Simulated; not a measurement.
# F_O (0) in a 72-atom cell of SiO2 (P3_121)

Wanted: the geometry of F_O at charge 0 in SiO2 (P3_121), and the states that it brings. We take a cell of 72 host atoms with 1 O taken out and 1 F put in.

Calculated with an electronic-structure code; plane-wave PAW DFT, r2SCAN; relaxation and single points of a defect supercell.

### 1. Set-up

The cell holds 72 atoms: 24 Si, 47 O and 1 F. Its edges and angles: a = 9.842 Å, b = 9.842 Å, c = 10.833 Å, α = 90.0°, β = 90.0°, γ = 120.0°. It derives from SiO2 (space group P3_121). Nearest the centre at fractional (0.293, 0.428, 0.559): F14 at 0.00 Å, Si10 at 1.61 Å, Si30 at 1.62 Å, O16 at 2.62 Å, O34 at 2.62 Å, O9 at 2.62 Å, O35 at 2.64 Å, O4 at 2.65 Å.

Structure file:

```xyz
72
Lattice="9.8422 0.0000 0.0000 -4.9211 8.5236 0.0000 0.0000 0.0000 10.8331" Properties=species:S:1:pos:R:3 pbc="T T T"
Si    1.3066    2.2631    0.0000
Si   -1.1539    1.9987    3.6110
Si    2.3079    0.0000    1.8055
O     0.3072    1.7610    4.2497
O     0.7818    3.6474    0.6387
O    -1.0891    3.1152    2.4442
O     1.3715    1.1466    1.1668
O     3.2424    0.6144    2.9723
O     2.7678    2.5008    4.7778
Si    1.3066    2.2631    5.4165
Si   -1.1539    1.9987    9.0276
Si    2.3079    0.0000    7.2220
O     0.3072    1.7610    9.6663
F     0.7818    3.6474    6.0552
O    -1.0891    3.1152    7.8608
O     1.3715    1.1466    6.5833
O     3.2424    0.6144    8.3889
O     2.7678    2.5008   10.1944
Si   -1.1539    6.5249    0.0000
Si   -3.6145    6.2605    3.6110
Si   -0.1527    4.2618    1.8055
O    -2.1533    6.0228    4.2497
O    -1.6787    7.9092    0.6387
O    -3.5496    7.3770    2.4442
O    -1.0891    5.4084    1.1668
O     0.7818    4.8762    2.9723
O     0.3072    6.7626    4.7778
Si   -1.1539    6.5249    5.4165
Si   -3.6145    6.2605    9.0276
Si   -0.1527    4.2618    7.2220
O    -2.1533    6.0228    9.6663
O    -1.6787    7.9092    6.0552
O    -3.5496    7.3770    7.8608
O    -1.0891    5.4084    6.5833
O     0.7818    4.8762    8.3889
O     0.3072    6.7626   10.1944
Si    6.2277    2.2631    0.0000
Si    3.7672    1.9987    3.6110
Si    7.2290    0.0000    1.8055
O     5.2283    1.7610    4.2497
O     5.7029    3.6474    0.6387
O     3.8320    3.1152    2.4442
O     6.2926    1.1466    1.1668
O     8.1635    0.6144    2.9723
O     7.6889    2.5008    4.7778
Si    6.2277    2.2631    5.4165
Si    3.7672    1.9987    9.0276
Si    7.2290    0.0000    7.2220
O     5.2283    1.7610    9.6663
O     5.7029    3.6474    6.0552
O     3.8320    3.1152    7.8608
O     6.2926    1.1466    6.5833
O     8.1635    0.6144    8.3889
O     7.6889    2.5008   10.1944
Si    3.7672    6.5249    0.0000
Si    1.3066    6.2605    3.6110
Si    4.7684    4.2618    1.8055
O     2.7678    6.0228    4.2497
O     3.2424    7.9092    0.6387
O     1.3715    7.3770    2.4442
O     3.8320    5.4084    1.1668
O     5.7029    4.8762    2.9723
O     5.2283    6.7626    4.7778
Si    3.7672    6.5249    5.4165
Si    1.3066    6.2605    9.0276
Si    4.7684    4.2618    7.2220
O     2.7678    6.0228    9.6663
O     3.2424    7.9092    6.0552
O     1.3715    7.3770    7.8608
O     3.8320    5.4084    6.5833
O     5.7029    4.8762    8.3889
O     5.2283    6.7626   10.1944
```

Screening for the image-charge correction: ε∞ = (2.49, 2.49, 2.52), ε0 = (4.64, 4.64, 4.86), computed on the host (DFPT, PBEsol, on the r2SCAN cell), and a cell off the functional's own equilibrium shifts the ionic part.

The cell's shortest repeat is 9.8 Å.

The run is spin-polarised, with the moment locked to 1 μB.

### 2. Relaxation, r2SCAN

Each atom starts 0.05 Å or so off its site in a random direction. Forces are taken at one point at (¼, ¼, ¼). The electron count is odd, so at least one spin is unpaired; this run locks the moment at 1 μB.

Contents of q0_M1.relax/input.yaml:

```yaml
crystal:
  lattice:
    - [4.92110207, 0.0, 0.0]
    - [-2.46055103, 4.2617994, 0.0]
    - [0.0, 0.0, 5.41653476]
  atoms:
    - { symbol: Si, position: [0.53102872, 0.53102872, 0.0] }
    - { symbol: Si, position: [0.0, 0.46897128, 0.66666667] }
    - { symbol: Si, position: [0.46897128, 0.0, 0.33333333] }
    - { symbol: O, position: [0.26903805, 0.413213, 0.78458424] }
    - { symbol: O, position: [0.586787, 0.85582505, 0.11791757] }
    - { symbol: O, position: [0.14417495, 0.73096195, 0.4512509] }
    - { symbol: O, position: [0.413213, 0.26903805, 0.21541576] }
    - { symbol: O, position: [0.73096195, 0.14417495, 0.5487491] }
    - { symbol: O, position: [0.85582505, 0.586787, 0.88208243] }
  supercell: [2, 2, 2]
  defects: [{ substitution: { at: 13, symbol: F } }]
basis:
  ecutwfc: 500
  xc_grid: 2
hamiltonian:
  xc: r2scan
  pseudopotentials: { kind: paw, paw: { folder: soft_1 } }
kpoints:
  mp_grid: { grid: [1, 1, 1], shift: [0.25, 0.25, 0.25] }
magnetization:
  spin_polarized: true
  initial_magnetization: 1
  spin_locking: { lock_magnetization: hard }
scf:
  occupations: { method: fixed }
  max_iter: 80
output:
  forces: true
  charged_corrections: { epsilon: [2.49, 2.49, 2.52], static_epsilon: [4.64, 4.64, 4.86] }
relax:
  f_tol: 0.02
  max_steps: 80
  random_displacement: { amplitude: 0.05, seed: 3008 }
checkpoint:
  write: "../q0_M1.relax.run"
  compress: false
  write_wavefunctions: true
  write_every: 100000
```

Launch:

```sh
> dft run input.yaml --threads 4 --pin off --max-ram 15073MiB --backend cpu --events-out ev --progress --plain --runs-dir out
```

Numbers of over 12 decimals in the logs are rounded to 6 here.

Output:

```text
[... repeated set-up lines and file paths are left out, and long positions are rounded to six places ...]
Warning: This run holds its total moment fixed (magnetization.spin_locking.lock_magnetization: hard) and mixes its density by anderson or broyden (scf.mixing.algorithm, typed or taken by auto). [...]
Engine: dft, aarch64-unknown-linux-gnu
Pseudopotentials: kind: paw
Pseudopotential: Si, paw, valence charge 4, recommended cutoff 500 eV (meta_gga), soft_1/Si.paw
Pseudopotential: O, paw, valence charge 6, recommended cutoff 500 eV (meta_gga), soft_1/O.paw
Pseudopotential: F, paw, valence charge 7, recommended cutoff 500 eV (meta_gga), soft_1/F.paw
Functional definition: r2SCAN
  parameter k0 = 0.174
  parameter k1 = 0.065
  parameter a1 = 4.9479
  exchange = r2scan_x(k0 = k0, k1 = k1, a1 = a1)
  correlation = r2scan_c
Crystal: 72 atoms, lattice volume = 908.797 Å³
Basis set: ecut = 500 eV, 23025 PW (Γ), exchange–correlation on 144×144×160 points (8 copies of the dense FFT grid, shifted against one another)
Bands: 265, of which v1, the nominal top of the filled ones, is band 193 counted from 1 (192 counted from 0)
Symmetry: 1 space group operations
k-points: 1
Non-local potential: Si, projectors of the file, l = 0: 2, l = 1: 2, l = 2: 1
Non-local potential: O, projectors of the file, l = 0: 2, l = 1: 2, l = 2: 1
Non-local potential: F, projectors of the file, l = 0: 2, l = 1: 2, l = 2: 1
PAW form: soft (Blöchl's): semilocal exchange-correlation on the pseudo side does not see the compensation charge
PAW frozen core: Si, regenerated for the run's functional (the file was generated under x = pbe(κ = 0.804, μ = 0.219515), c = pbe(β = 0.066725))
PAW frozen core: O, regenerated for the run's functional (the file was generated under x = pbe(κ = 0.804, μ = 0.219515), c = pbe(β = 0.066725))
PAW frozen core: F, regenerated for the run's functional (the file was generated under x = pbe(κ = 0.804, μ = 0.219515), c = pbe(β = 0.066725))
PAW one-centre angular grid: Si, 302 points (default); XC on 160 Gauss nodes
PAW one-centre angular grid: O, 302 points (default); XC on 160 Gauss nodes
PAW one-centre angular grid: F, 302 points (default); XC on 160 Gauss nodes
Initial density: superposition of atomic densities (chi_scale 0.1, normalization cell, long waves kept (reshape's long-wave potential 0.35 eV rms))
Starting moments: Σ|m| = 1 μB on 72 of 72 sites
Initial wavefunctions: pseudopotential atomic-orbital guess
Functional: x = r2scan, c = r2scan; τ floored in thin density (d = 2e-4 eV/Å³)
SCF iter   1: F=—  HF=-42990.601451 eV  |F-HF|=—  |Δ(HF+E_count)|=         —  Δρ=6.78e-2 (↑6.70e-2 ↓6.78e-2)  dr2=1.57e2  dr2_τ=4.20e0  dr2_m=4.63e-3  M=1.000 μB ∫|m|=1.002 μB  β_m=1.20  ethr=3.10e-3  ⟨swp⟩=5.0  Hψ=1730  notcnv=0  defer=140
preconditioner: auto → Resta (q_TF=auto, 2.364 Å⁻¹)  ε∞=2.9  [insulator: Δε(μ)=0.596 eV  Ē_g=15.262 eV  n_scr=212 (ndim 8)  ℏωp=20.9 eV  f_vac=0.004  ε∞_Penn≈2.9]
spin=Collinear: Resta preconditioning applied to the charge; magnetization (m = ρ↑ − ρ↓) channel mixes plain (no charge-response kernel on spin).
SCF iter   2: F=—  HF=-42959.187564 eV  |F-HF|=—  |Δ(HF+E_count)|=    3.14e1  Δρ=3.27e-2 (↑3.27e-2 ↓3.27e-2)  dr2=4.08e1  dr2_τ=4.38e-1  dr2_m=4.86e-4  M=1.000 μB ∫|m|=1.038 μB  β_m=1.20  ethr=3.10e-3  ⟨swp⟩=3.0  Hψ=947  notcnv=0  defer=138  κ⁻¹=1.0e0(r=1)
SCF iter   3: F=—  HF=-42954.791079 eV  |F-HF|=—  |Δ(HF+E_count)|=    4.40e0  Δρ=1.67e-2 (↑1.67e-2 ↓1.67e-2)  dr2=5.55e0  dr2_τ=9.60e-2  dr2_m=3.92e-3  M=1.000 μB ∫|m|=1.037 μB  β_m=1.20  ethr=3.10e-3  ⟨swp⟩=4.0  Hψ=921  notcnv=0  defer=138  κ⁻¹=5.1e-2(r=2)
SCF iter   4: F=—  HF=-42955.236495 eV  |F-HF|=—  |Δ(HF+E_count)|=   4.45e-1  Δρ=1.04e-2 (↑1.04e-2 ↓1.03e-2)  dr2=1.71e0  dr2_τ=4.01e-2  dr2_m=1.92e-3  M=1.000 μB ∫|m|=1.052 μB  β_m=1.20  ethr=1.44e-3  ⟨swp⟩=3.0  Hψ=555  notcnv=0  defer=141  κ⁻¹=8.7e-3(r=3)
SCF iter   5: F=—  HF=-42955.423832 eV  |F-HF|=—  |Δ(HF+E_count)|=   1.87e-1  Δρ=2.52e-3 (↑2.33e-3 ↓2.52e-3)  dr2=1.90e-1  dr2_τ=2.81e-3  dr2_m=2.30e-3  M=1.000 μB ∫|m|=1.076 μB  β_m=1.20  ethr=4.43e-4  ⟨swp⟩=3.0  Hψ=789  notcnv=0  defer=141  κ⁻¹=9.8e-4(r=4)
SCF iter   6: F=—  HF=-42955.484271 eV  |F-HF|=—  |Δ(HF+E_count)|=   6.04e-2  Δρ=9.49e-4 (↑8.39e-4 ↓9.49e-4)  dr2=1.80e-2  dr2_τ=5.01e-4  dr2_m=3.59e-4  M=1.000 μB ∫|m|=1.056 μB  β_m=1.20  ethr=4.93e-5  ⟨swp⟩=3.5  Hψ=865  notcnv=0  defer=141  κ⁻¹=1.4e-4(r=5)
SCF iter   7: F=—  HF=-42955.489898 eV  |F-HF|=—  |Δ(HF+E_count)|=   5.63e-3  Δρ=5.61e-4 (↑5.61e-4 ↓5.47e-4)  dr2=7.08e-3  dr2_τ=1.77e-4  dr2_m=4.63e-5  M=1.000 μB ∫|m|=1.056 μB  β_m=1.20  ethr=4.67e-6  ⟨swp⟩=2.5  Hψ=785  notcnv=0  defer=141  κ⁻¹=5.0e-5(r=6)
SCF iter   8: F=—  HF=-42955.494966 eV  |F-HF|=—  |Δ(HF+E_count)|=   5.07e-3  Δρ=2.60e-4 (↑2.60e-4 ↓2.44e-4)  dr2=1.45e-3  dr2_τ=3.26e-5  dr2_m=1.72e-5  M=1.000 μB ∫|m|=1.056 μB  β_m=1.20  ethr=1.84e-6  ⟨swp⟩=2.0  Hψ=852  notcnv=0  defer=141  κ⁻¹=9.5e-6(r=7)
SCF iter   9: F=—  HF=-42955.496054 eV  |F-HF|=—  |Δ(HF+E_count)|=   1.09e-3  Δρ=1.09e-4 (↑1.04e-4 ↓1.09e-4)  dr2=2.64e-4  dr2_τ=5.89e-6  dr2_m=1.56e-6  M=1.000 μB ∫|m|=1.056 μB  β_m=1.20  ethr=3.75e-7  ⟨swp⟩=2.5  Hψ=784  notcnv=0  defer=141  κ⁻¹=3.1e-6(r=8)
SCF iter  10: F=—  HF=-42955.496274 eV  |F-HF|=—  |Δ(HF+E_count)|=   2.20e-4  Δρ=4.23e-5 (↑4.08e-5 ↓4.23e-5)  dr2=3.99e-5  dr2_τ=9.44e-7  dr2_m=3.59e-7  M=1.000 μB ∫|m|=1.056 μB  β_m=1.20  ethr=6.86e-8  ⟨swp⟩=2.0  Hψ=796  notcnv=0  defer=141  κ⁻¹=6.6e-7(r=8)
SCF iter  11: F=—  HF=-42955.496295 eV  |F-HF|=—  |Δ(HF+E_count)|=   2.07e-5  Δρ=2.28e-5 (↑2.24e-5 ↓2.28e-5)  dr2=1.12e-5  dr2_τ=2.85e-7  dr2_m=9.11e-8  M=1.000 μB ∫|m|=1.056 μB  β_m=1.20  ethr=2.60e-9  ⟨swp⟩=4.5  Hψ=1598  notcnv=0  κ⁻¹=2.4e-6(r=8)
SCF iter  12: F=—  HF=-42955.496303 eV  |F-HF|=—  |Δ(HF+E_count)|=   8.06e-6  Δρ=8.62e-6 (↑8.62e-6 ↓6.83e-6)  dr2=1.74e-6  dr2_τ=3.53e-8  dr2_m=7.85e-8  M=1.000 μB ∫|m|=1.056 μB  β_m=1.20  ethr=2.60e-9  ⟨swp⟩=4.5  Hψ=1471  notcnv=0  κ⁻¹=7.7e-7(r=8)
SCF iter  13: F=-42955.496303 eV  HF=-42955.496303 eV  |F-HF|=1.13e-7  |Δ(HF+E_count)|=   2.26e-7  Δρ=4.48e-6 (↑4.18e-6 ↓4.48e-6)  dr2=4.75e-7  dr2_τ=9.39e-9  dr2_m=1.08e-8  M=1.000 μB ∫|m|=1.056 μB  ethr=4.53e-10  ⟨swp⟩=3.5  Hψ=1133  notcnv=0
SCF 1 converged in 13 iterations: F = -42955.496303 eV  dr2 = 4.75e-7
  greatest PAW one-centre occupation: 0.950 electrons in one spin orbital (limit 2), on the F atom at site 13 (counted from 0), in its partial waves of l = 0
[...]
relax step  10: F+E_penalty+E_count = -42960.20808494 eV  Δ(F+E_penalty+E_count) = +3.547e-3 eV  max|allowed force component| = 4.281e-1 eV/Å  Δτ_max = 0.0930 Å  (7 SCF iters, dr2 threshold 5.63e-5 eV, rejected (line search))
relax step  11: F+E_penalty+E_count = -42960.22429718 eV  Δ(F+E_penalty+E_count) = -1.267e-2 eV  max|allowed force component| = 1.441e-1 eV/Å  Δτ_max = 0.0384 Å  (10 SCF iters, accepted)
relax step  12: F+E_penalty+E_count = -42960.22627885 eV  Δ(F+E_penalty+E_count) = -1.982e-3 eV  max|allowed force component| = 2.930e-2 eV/Å  Δτ_max = 0.0202 Å  (7 SCF iters, dr2 threshold 2.03e-6 eV, accepted)
SCF iter   1: F=—  HF=-42960.225320 eV  |F-HF|=—  |Δ(HF+E_count)|=         —  Δρ=1.43e-4 (↑1.43e-4 ↓1.42e-4)  dr2=4.19e-4  dr2_τ=1.31e-3  dr2_m=5.57e-6  M=1.000 μB ∫|m|=1.061 μB  β_m=1.20  ethr=1.10e-6  ⟨swp⟩=4.5  Hψ=1050  notcnv=0  defer=141
SCF iter   2: F=—  HF=-42960.225737 eV  |F-HF|=—  |Δ(HF+E_count)|=   4.17e-4  Δρ=1.07e-4 (↑1.06e-4 ↓1.07e-4)  dr2=2.61e-4  dr2_τ=3.50e-6  dr2_m=1.03e-7  M=1.000 μB ∫|m|=1.061 μB  β_m=1.20  ethr=1.09e-7  ⟨swp⟩=2.0  Hψ=935  notcnv=0  defer=141  κ⁻¹=1.0e0(r=1)
SCF iter   3: F=—  HF=-42960.225688 eV  |F-HF|=—  |Δ(HF+E_count)|=   4.94e-5  Δρ=4.97e-5 (↑4.97e-5 ↓4.92e-5)  dr2=5.10e-5  dr2_τ=1.34e-6  dr2_m=1.04e-7  M=1.000 μB ∫|m|=1.061 μB  β_m=1.20  ethr=6.78e-8  ⟨swp⟩=2.5  Hψ=688  notcnv=0  defer=134  κ⁻¹=6.4e-2(r=2)
SCF iter   4: F=—  HF=-42960.226456 eV  |F-HF|=—  |Δ(HF+E_count)|=   7.69e-4  Δρ=1.64e-5 (↑1.64e-5 ↓1.62e-5)  dr2=3.83e-6  dr2_τ=1.01e-7  dr2_m=1.24e-8  M=1.000 μB ∫|m|=1.061 μB  β_m=1.20  ethr=1.32e-8  ⟨swp⟩=2.0  Hψ=783  notcnv=0  defer=133  κ⁻¹=1.0e-3(r=3)
SCF iter   5: F=—  HF=-42960.226458 eV  |F-HF|=—  |Δ(HF+E_count)|=   1.13e-6  Δρ=8.30e-6 (↑8.01e-6 ↓8.30e-6)  dr2=1.01e-6  dr2_τ=2.72e-8  dr2_m=7.12e-9  M=1.000 μB ∫|m|=1.061 μB  β_m=1.20  ethr=9.94e-10  ⟨swp⟩=2.0  Hψ=689  notcnv=0  defer=133  κ⁻¹=3.9e-4(r=4)
SCF iter   6: F=—  HF=-42960.226458 eV  |F-HF|=—  |Δ(HF+E_count)|=   4.03e-7  Δρ=2.39e-6 (↑2.37e-6 ↓2.39e-6)  dr2=1.11e-7  dr2_τ=3.09e-9  dr2_m=2.30e-9  M=1.000 μB ∫|m|=1.061 μB  β_m=1.20  ethr=2.63e-10  ⟨swp⟩=2.0  Hψ=730  notcnv=0  defer=133  κ⁻¹=7.3e-5(r=5)
SCF iter   7: F=-42960.226458 eV  HF=-42960.226458 eV  |F-HF|=2.29e-8  |Δ(HF+E_count)|=   6.39e-8  Δρ=9.42e-7 (↑9.42e-7 ↓9.34e-7)  dr2=1.84e-8  dr2_τ=5.79e-10  dr2_m=2.62e-10  M=1.000 μB ∫|m|=1.061 μB  ethr=2.60e-11  ⟨swp⟩=4.0  Hψ=1498  notcnv=0
SCF 13 converged in 7 iterations: F = -42960.226458 eV  dr2 = 1.84e-8
relax step  13: F+E_penalty+E_count = -42960.22645801 eV  Δ(F+E_penalty+E_count) = -1.792e-4 eV  max|allowed force component| = 8.034e-3 eV/Å  Δτ_max = 0.0039 Å  (7 SCF iters, accepted)
NSCF: frozen V_eff on 1 k-points
the band table was solved once a step of the walk had ended and its energy, with any forces and stress, was formed, with the checks that follow a solve (2905 applications of the Hamiltonian). They found nothing against the state; [...]
iter 1 solved again at ethr=4.79e-12 eV; its pass at ethr=3.10e-3 eV (dr2=1.84e-8 eV) is discarded
SCF iter   1: F=—  HF=-42960.226458 eV  |F-HF|=—  |Δ(HF+E_count)|=         —  Δρ=9.43e-7 (↑9.43e-7 ↓9.35e-7)  dr2=1.84e-8  dr2_τ=5.78e-10  dr2_m=2.61e-10  M=1.000 μB ∫|m|=1.061 μB  β_m=1.20  ethr=4.79e-12  ⟨swp⟩=1.0  Hψ=1472  notcnv=0
SCF iter   2: F=-42960.226458 eV  HF=-42960.226458 eV  |F-HF|=1.38e-8  |Δ(HF+E_count)|=   1.10e-8  Δρ=6.85e-7 (↑6.85e-7 ↓6.83e-7)  dr2=1.08e-8  dr2_τ=2.66e-10  dr2_m=7.56e-12  M=1.000 μB ∫|m|=1.061 μB  ethr=4.77e-12  ⟨swp⟩=2.5  Hψ=924  notcnv=0
SCF 14 converged in 2 iterations: F = -42960.226458 eV  dr2 = 1.08e-8
NSCF: frozen V_eff on 1 k-points
the band table was solved once a step of the walk had ended and its energy, with any forces and stress, was formed, with the checks that follow a solve (1858 applications of the Hamiltonian). They found nothing against the state; [...]
SCF converged after 2 iterations
Stability not checked: this state was not tested for a lower state beside it, because the mixer in use, unlike msr1, does not test its closes by its own steps (another_mixer; see scf.mixing.algorithm and scf.lower_state_search)
Magnetization: 1.0000 μB (193.0000 up, 192.0000 down)
Absolute magnetization: 1.0642 μB (∫|ρ↑−ρ↓|, with the PAW one-centre terms)
Spin contamination: 0.0028 ħ² per cell (⟨S²⟩ above its minimum at these occupations)
Per-site moments (μB) at R_I (Å): [(-1.2077970053863572e-5, 0.665361), (-5.7682313570652125e-6, 0.665786), (2.4901253761642687e-6, 0.662749), [... 69 left out ...]
Free energy (F): -42960.226458 eV
Harris-Foulkes:  -42960.226458 eV  (|F-HF|=1.38e-8)
Internal energy: -42960.226458 eV  (E = F + TS)
E sigma→0 (E₀):  -42960.226458 eV
Fermi energy:    5.357227 (↑ 5.357227, ↓ 1.992166) eV
--- Per-component energies (eV) ---
  E_band       = -1955.896890
  E_kinetic    = 9428.678237
  E_local      = -23669.649522  (includes V_loc(G=0)·N_el)
  E_nonlocal   = 3026.415469
  E_hartree    = 8700.727553
  E_xc         = -4726.628881
  E_vxc        = -6232.377151  (∫ρ·V_xc dr)
  E_paw        = -20446.617589  (= ΣΔE_a)
  E_vpaw       = -2301.109834  (= ΣTr[D̂ρ^β])
  E_aug_tail   = 0.013566  (compensation charges beyond the density's cutoff)
  E_vtau       = 390.676789  (kinetic-family band-sum trace: ∫τ·v_τ [+ j·A + Jᵃ·Aᵃ] dr)
  E_ewald      = -15269.798273
  E_core_change = -3.367019  (= ΣΔE_core)
  E_smearing   = -0.000000  (= −TS)
  E_closure    = -0.000000  (closes the sum)
  Σ components = -42960.226458   (vs F -42960.226458, Δ=0.00e0)
--- Forces (eV/Å), atoms counted from 1 ---
  atom   1  Si    -0.00010470    -0.00124068     0.00166066
  atom   2  Si    -0.00045517     0.00106494     0.00110237
  [... 1 atom left out ...]
  atom   4  O      0.00070484     0.00211992     0.00187608
  [... 4 atoms left out ...]
  atom   9  O     -0.00271725     0.00208861    -0.00315620
  atom  10  Si     0.00096231    -0.00138933     0.00126905
  [... 3 atoms left out ...]
  atom  14  F      0.00383890    -0.00004012    -0.00269205
  atom  15  O      0.00006317     0.00206563     0.00331402
  atom  16  O      0.00030351    -0.00065493    -0.00126496
  [... 9 atoms left out ...]
  atom  26  O      0.00084568     0.00139714    -0.00048951
  [... 3 atoms left out ...]
  atom  30  Si    -0.00649693    -0.00072793     0.00166819
  [... 3 atoms left out ...]
  atom  34  O      0.00802037    -0.00075305    -0.00462017
  atom  35  O     -0.00020120     0.00019104     0.00151006
  [... 37 atoms left out ...]
  max |Σ_I F_I| component: 9.97e-4 eV/Å
--- Band table (eV) ---
  k-point 0 ↑: bands = ["-21.9736", "-18.1790", "-18.0493", "-17.9993", [... 257 left out ...] "14.8657", "14.9279", "15.0132", "15.0541"]
  k-point 0 ↓: bands = ["-21.8667", "-18.1757", "-18.0460", "-17.9957", [... 257 left out ...] "14.8970", "14.9592", "15.0279", "15.0814"]
--- Relaxed structure (13 steps of the walk, 12 accepted, 0 SCFs on fresh bases) ---
  F+E_penalty+E_count = -42960.22645801 eV   max|allowed force component| = 8.034e-3 eV/Å
  atoms:
    - { symbol: Si, position: [0.267744, 0.271336, -0.000236] }
    - { symbol: Si, position: [0.007113, 0.237025, 0.333979] }
    [... 1 atom left out ...]
    - { symbol: O, position: [0.147375, 0.213054, 0.388011] }
    [... 4 atoms left out ...]
    - { symbol: O, position: [0.428458, 0.246756, 0.439496] }
    - { symbol: Si, position: [0.282993, 0.259524, 0.489392] }
    [... 3 atoms left out ...]
    - { symbol: F, position: [0.366726, 0.442627, 0.517033] }
    - { symbol: O, position: [0.046861, 0.381867, 0.754003] }
    - { symbol: O, position: [0.214540, 0.149623, 0.610352] }
    [... 9 atoms left out ...]
    - { symbol: O, position: [0.364358, 0.577705, 0.273936] }
    [... 3 atoms left out ...]
    - { symbol: Si, position: [0.206403, 0.497103, 0.678221] }
    [... 3 atoms left out ...]
    - { symbol: O, position: [0.190663, 0.639888, 0.616132] }
    - { symbol: O, position: [0.354830, 0.572117, 0.774296] }
    [... 37 atoms left out ...]
```

Wall time 8.7 min (4 threads of Arm Neoverse V1, shared host); peak memory 3.6 GiB.

Relaxation path:

```
step  energy less that of the first step (eV)  largest force component (eV/Å)
   1                                   0.0000                          4.2016
   2                                  -1.7091                          2.5459
   3                                  -3.2281                          1.0992
   4                                  -3.8010                          1.9465
   5                                  -4.3268                          0.9631
   6                                  -4.5135                          0.6479
   7                                  -4.6269                          0.8778
   8                                  -4.7116                          0.4521
   9                                  -4.7153                          0.4608
  10                                  -4.7118                          0.4281
  11                                  -4.7280                          0.1441
  12                                  -4.7300                          0.0293
  13                                  -4.7302                          0.0080
```

Relaxation step 10 was tried and not accepted.

The atoms that moved most (Å, from the sites as typed, ahead of the random displacement, the mean shift of all atoms taken out):

```
atom      dx      dy      dz  length
 F14   0.654   0.123  -0.457   0.807
  O9   0.239  -0.400  -0.019   0.466
 O15  -0.324   0.138   0.305   0.466
  O8   0.221  -0.088  -0.204   0.313
 O54   0.014  -0.188   0.235   0.301
Si30  -0.258  -0.027   0.123   0.287
Si38   0.207  -0.140  -0.106   0.271
 O40   0.228  -0.055  -0.130   0.269
```

The largest force component ends at 0.0080 eV/Å, within the tolerance of 0.02 eV/Å. The energy fell by 4.73 eV, counted from the randomly displaced start.

Neighbours of F14 at the end:

```
atom  distance (Å)
Si10         1.591
  O9         2.442
Si30         2.583
  O4         2.616
 O16         2.695
 O58         2.951
 O26         2.955
 O70         3.033
 O35         3.091
```

Among the bonds that opened: Si30–F14 1.62 to 2.58 Å.

(Part 1 of 2 ends here.)

[Logs are printed without paths, hosts, clocks, repeated set-up lines and the standing remarks that a program may print on its own settings, such as how far it seeks lower states.]

[Hosts, paths, dates, database ids (printed as entryN), source tags and the programs' standing remarks are cut or masked in the printed files.]

[A defect's name tells the site on which it was built; relaxed atoms can leave that site.]

[For some hosts the program warned that the k-mesh of the response run may be too coarse for force constants and the static dielectric constant; such warnings are not shown here.]
